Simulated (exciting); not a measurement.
# MgTe: the Te L₃ edge from the Bethe–Salpeter equation, part 3 of 3

Wanted: the near-edge spectrum and the bound core excitons at the Te L₃ edge of MgTe.

exciting sodium; X-ray absorption, core-level Bethe-Salpeter equation, exchange and statically screened direct term, Tamm-Dancoff, all-electron LAPW+lo PBEsol.

So far. Step 5 (Independent particles): Maxima (height): 12.0 eV (0.96) and 17.5 eV (0.98). Against the singlet run the r.m.s. difference is 28 %. Moving the earlier curve by +2.9 eV leaves 13 %. The highest maximum lies at 17.5 eV (0.98), against 8.7 eV (1.00). Step 6 (Exchange alone): Maxima (height): 12.0 eV (0.96) and 17.5 eV (0.98). The spectrum is that of the independent-particle run within 1 %.

**7. Coarser mesh**

Changed against the first singlet run: k mesh from 4×4×4 to 2×2×2.

Contents of input.xml:

```
<input>
  <title>MgTe</title>
  <structure speciespath="." autormt="false" epslat="1.0e-5">
    <crystal>
      <basevect>0.0000000000 6.1075926112 6.1075926112</basevect>
      <basevect>6.1075926112 0.0000000000 6.1075926112</basevect>
      <basevect>6.1075926112 6.1075926112 0.0000000000</basevect>
    </crystal>
    <species speciesfile="Te.xml" rmt="2.300">
      <atom coord="0.2500000000 0.2500000000 0.2500000000"/>
    </species>
    <species speciesfile="Mg.xml" rmt="2.300">
      <atom coord="0.0000000000 0.0000000000 0.0000000000"/>
    </species>
  </structure>
  <groundstate do="skip" xctype="GGA_PBE_SOL" ngridk="4 4 4" rgkmax="7" gmaxvr="14" nempty="8" swidth="0.001" maxscl="100" epsengy="1e-5"/>
  <xs xstype="BSE" ngridk="2 2 2" ngridq="2 2 2" vkloff="0.097 0.273 0.493" rgkmax="7" nempty="29" gqmax="3" lmaxapwwf="5" lmaxemat="3" broad="0.05439" tevout="true">
    <energywindow intv="156.099 157.716" points="439"/>
    <screening screentype="full" nempty="50"/>
    <BSE xas="true" xasspecies="1" xasatom="1" xasedge="L3" bsetype="singlet" nstlxas="1 25"/>
    <qpointset>
      <qpoint>0 0 0</qpoint>
    </qpointset>
    <plan>
      <doonly task="xsgeneigvec"/>
      <doonly task="writepmatxs"/>
      <doonly task="scrgeneigvec"/>
      <doonly task="scrwritepmat"/>
      <doonly task="screen"/>
      <doonly task="scrcoulint"/>
    </plan>
  </xs>
</input>
```

Contents of input.xml for the exchange start (cutoff and plan only):

```
  gqmax="2"
  <plan>
    <doonly task="exccoulint"/>
  </plan>
```

Contents of input.xml for the last start (plan only):

```
  <plan>
    <doonly task="bse"/>
  </plan>
```

Launch:

```bash
OMP_NUM_THREADS=1 mpirun -n 4 exciting
OMP_NUM_THREADS=1 mpirun -n 4 exciting
OMP_NUM_THREADS=4 exciting
```

Numbers of over 12 decimals in the logs are rounded to 6 here.

What it wrote:

```text
| EXCITING SODIUM started for task xsgeneigvec ( 301)                          =
One-shot GS runs for BSE calculations
One-shot GS runs for k+qmt/2 grids
Info(xsgeneigvec): Generating eigenvectors for Q-point      1
Info(xsgeneigvec): Generation of eigenvectors finished
| EXCITING SODIUM started for task writepmatxs ( 320)                          =
Info(writepmatxs): Momentum matrix elements finished
| EXCITING SODIUM started for task scrgeneigvec ( 401)                         =
One-shot GS runs for BSE calculations
One-shot GS runs for k+qmt/2 grids
[...]
Info(setup_bse_block): Setting up RR part of hamiltonian
Info(setup_bse_block): Singlet spin state
Info(bse): Diagonalizing RR Hamiltonian (TDA)
Info(bse): Invoking Lapack routine ZHEEVR
       800 eigen solutions found in the interval:
         i1=       1 i2=     800
Info(bse): Writing excition energies and oscillator strengths to text file.
Info(makespectrum_dist): Making spectrum using formula for coupling with time reversed AR basis.
Info(makespectrum_dist): Using formalism for vanishing momentum transfer.
Info(writederived): Writing quantities derived from the macroscopic dielectric function.
Info(bselauncher): Spectrum finished for iqmt=  1
Info(bselauncher): All done for BSE type singlet
```

Run time: 94 s. Hardware: 4 MPI ranks of Intel Xeon at 2.70GHz, shared host.

These settings are cheaper. Against the singlet run the r.m.s. difference is 2 %. The highest maximum lies at 8.9 eV (0.99), against 8.7 eV (1.00). The first bright state moves from -0.16 to -0.31 eV. The lowest bare transition of this run lies at 1.26 eV, against 0.58. A coarse mesh samples few band energies, and it inflates the long-range part of the attraction.

```
E (eV)  first run  this run
 -12.0       0.03      0.03
 -11.0       0.03      0.03
 -10.0       0.04      0.04
  -9.0       0.04      0.04
  -8.0       0.05      0.05
  -7.0       0.06      0.06
  -6.0       0.07      0.07
  -5.0       0.09      0.09
  -4.0       0.12      0.12
  -3.0       0.16      0.17
  -2.0       0.25      0.26
  -1.0       0.42      0.44
   0.0       0.69      0.69
   1.0       0.84      0.84
   2.0       0.85      0.88
   3.0       0.82      0.85
   4.0       0.79      0.79
   5.0       0.78      0.77
   6.0       0.80      0.77
   7.0       0.85      0.85
   8.0       0.96      0.95
   9.0       1.00      0.99
  10.0       0.96      0.96
  11.0       0.93      0.92
  12.0       0.90      0.91
  13.0       0.87      0.89
  14.0       0.85      0.86
  15.0       0.83      0.86
  16.0       0.82      0.82
  17.0       0.80      0.75
  18.0       0.73      0.69
  19.0       0.67      0.66
```

**8. From independent particles to the full kernel**

```
  level  curve passes 0.15 (eV)  highest maximum (eV)  its height
     IP                    -0.8                  17.5        0.98
    RPA                    -0.8                  17.5        0.98
singlet                    -3.2                   8.7        1.00
```

```
E (eV)    IP   RPA  singlet
 -12.0  0.02  0.02     0.03
 -11.0  0.02  0.02     0.03
 -10.0  0.02  0.02     0.04
  -9.0  0.03  0.03     0.04
  -8.0  0.03  0.03     0.05
  -7.0  0.04  0.04     0.06
  -6.0  0.04  0.04     0.07
  -5.0  0.05  0.05     0.09
  -4.0  0.06  0.06     0.12
  -3.0  0.08  0.08     0.16
  -2.0  0.10  0.10     0.25
  -1.0  0.14  0.14     0.42
   0.0  0.22  0.22     0.69
   1.0  0.35  0.35     0.84
   2.0  0.49  0.49     0.85
   3.0  0.59  0.59     0.82
   4.0  0.65  0.65     0.79
   5.0  0.66  0.66     0.78
   6.0  0.67  0.67     0.80
   7.0  0.68  0.68     0.85
   8.0  0.74  0.74     0.96
   9.0  0.85  0.85     1.00
  10.0  0.94  0.94     0.96
  11.0  0.96  0.96     0.93
  12.0  0.96  0.96     0.90
  13.0  0.96  0.96     0.87
  14.0  0.95  0.95     0.85
  15.0  0.95  0.95     0.83
  16.0  0.96  0.96     0.82
  17.0  0.97  0.97     0.80
  18.0  0.97  0.97     0.73
  19.0  0.92  0.92     0.67
```

**9. What came out**

```yaml
absorber_and_edge: Te L₃, atom 1
surroundings: 4 Mg at 2.80 Å (tetrahedral, site symmetry -43m)
first_bright_state: -0.16 eV from the Kohn–Sham onset, on this mesh
highest_maximum: 8.7 eV
cost_of_the_bse_run: 17 min on 4 MPI ranks of Intel Xeon at 2.70GHz, shared host; the last task ran on as many threads
```

In words: Is a core exciton bound? Undecided on this mesh: the first bright state (over 5 % of the brightest) lies at -0.16 eV from the Kohn–Sham onset and at -0.74 eV from the lowest bare transition of its own mesh. Exchange alone changes the independent-particle spectrum by 0.0 % r.m.s. A mesh of 64 points doesn't converge binding energies, and fine structure above the first lines is partly noise of the mesh. The kernel cutoff is low for a compact core orbital, so the effect of exchange is a lower bound. The zero comes from the unshifted 4×4×4 ground-state mesh; it is exact only where the band minimum lies on that mesh. The conduction states carry no spin here, so the exchange coupling to the spinor core hole is only partly held. This core level is treated alone, with no coupling to its spin–orbit partner. The Kohn–Sham onset, 4260 eV, is no photon energy (tabulated edge of the element: 4341 eV): the scale needs a rigid shift. Bands and screening come from semilocal DFT, whose small gap overscreens. Vibrations and energy-dependent lifetimes are left out. The structure is a Materials Project entry, computed there, and may be a hypothetical form.

[Banner, clock and machine lines of the logs are left out without a mark of their own.]

[Logs are printed without paths, hosts, clocks, repeated set-up lines and the standing remarks that a program may print on its own settings, such as how far it seeks lower states.]

[Hosts, paths, dates, database ids (printed as entryN), source tags and the programs' standing remarks are cut or masked in the printed files.]
